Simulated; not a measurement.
# GaAs (F-43m): mode 4 T2 against volume, fitted and tested on a withheld row

System: GaAs (F-43m), 1 Ga and 1 As in the cell. From the study “GaAs (F-43m): zone-centre modes under pressure”.

Method: DFT r2SCAN, scalar-relativistic, plane waves, PAW; PAW set soft_1. Settings shared by all rows: cutoff 500 eV. With the field response the log warns that the k mesh is coarse for the force constants too, so the frequencies are to be taken as unconverged. These are harmonic frequencies at zero temperature: anharmonic shifts, linewidths and thermal expansion are left out. The PAW files were made for PBE; the program adapts parts of them to the functional of the run, but their partial waves stay those of PBE, an approximation that was not tested in this session. Only the zone centre was solved, so an instability at another wavevector cannot show here.

Without the LO-TO term; each mode is tracked from rest by its pattern, and modes that stay within 0.3 cm⁻¹ of each other stand once; shape and atoms are relaxed in each cell where symmetry leaves them free.

The table, with one value held back:

```
volume (Å³/atom)  mode 4 T2 (cm⁻¹)
          20.461            300.89
          20.916            293.13
          21.371            285.69
          21.825            278.55
           22.28            271.69
          22.507            268.37
          22.735            265.11
          23.189            258.77
          23.644            252.66
          24.099                 ?
```

Q: Fit the rows given and predict the mode 4 T2 at volume = 24.099 Å³/atom.

**Law.** A mode obeys ln ω = const − γ ln V where its Grüneisen parameter γ is constant; over this range γ drifts, so a cubic in u = ln(V/22.507) is fitted. In symbols, ln ω = c0 + c1 u + c2 u² + c3 u³, with mode 4 T2 in cm⁻¹.

**Fit.** Least squares on 9 rows gives c0 = 5.59238, c1 = -1.2162, c2 = -0.18098 and c3 = -0.07051.

```
volume (Å³/atom)    ln ω  computed      fit  computed − fit
          20.461  5.7067    300.89  300.879           0.011
          20.916  5.6806    293.13  293.124           0.006
          21.371  5.6549    285.69  285.686           0.004
          21.825  5.6296    278.55  278.560          -0.010
           22.28  5.6047    271.69  271.698          -0.008
          22.507  5.5924    268.37  268.374          -0.004
          22.735  5.5801    265.11  265.099           0.011
          23.189  5.5559    258.77  258.763           0.007
          23.644  5.5320    252.66  252.647           0.013
```

At u = 0 the slope gives γ = −c1 = 1.22, and γ changes by −2 c2 = 0.362 per unit of ln V.

**Prediction.** At volume = 24.099 Å³/atom, the fit gives ln ω = 5.5084, so the law predicts 246.754 cm⁻¹. The computed value is 246.77 cm⁻¹, 0.016 above the prediction (under 0.1 % of it). The row lies beyond the fitted rows, so this is an extrapolation.

Wall times in the study that this comes from, which may hold more runs than are used here (r2SCAN, GaAs, 2 atoms, cutoff 500 eV), all on 4 threads of AMD EPYC 9B45 (Zen 5), shared host:

| run | k-mesh | runs | wall time |
| --- | --- | --- | --- |
| cell relaxation | 8×8×8 | 1 | 2.2 s |
| cell relaxation | 16×16×16 | 1 | 5.5 s |
| DFPT phonons | 16×16×16 | 10 | 1.7 to 2 min each |
| SCF | 16×16×16 | 9 | 1.8 to 2.4 s each |

[Logs are printed without paths, hosts, clocks, repeated set-up lines and the standing remarks that a program may print on its own settings, such as how far it seeks lower states.]

[Hosts, paths, dates, database ids (printed as entryN), source tags and the programs' standing remarks are cut or masked in the printed files.]
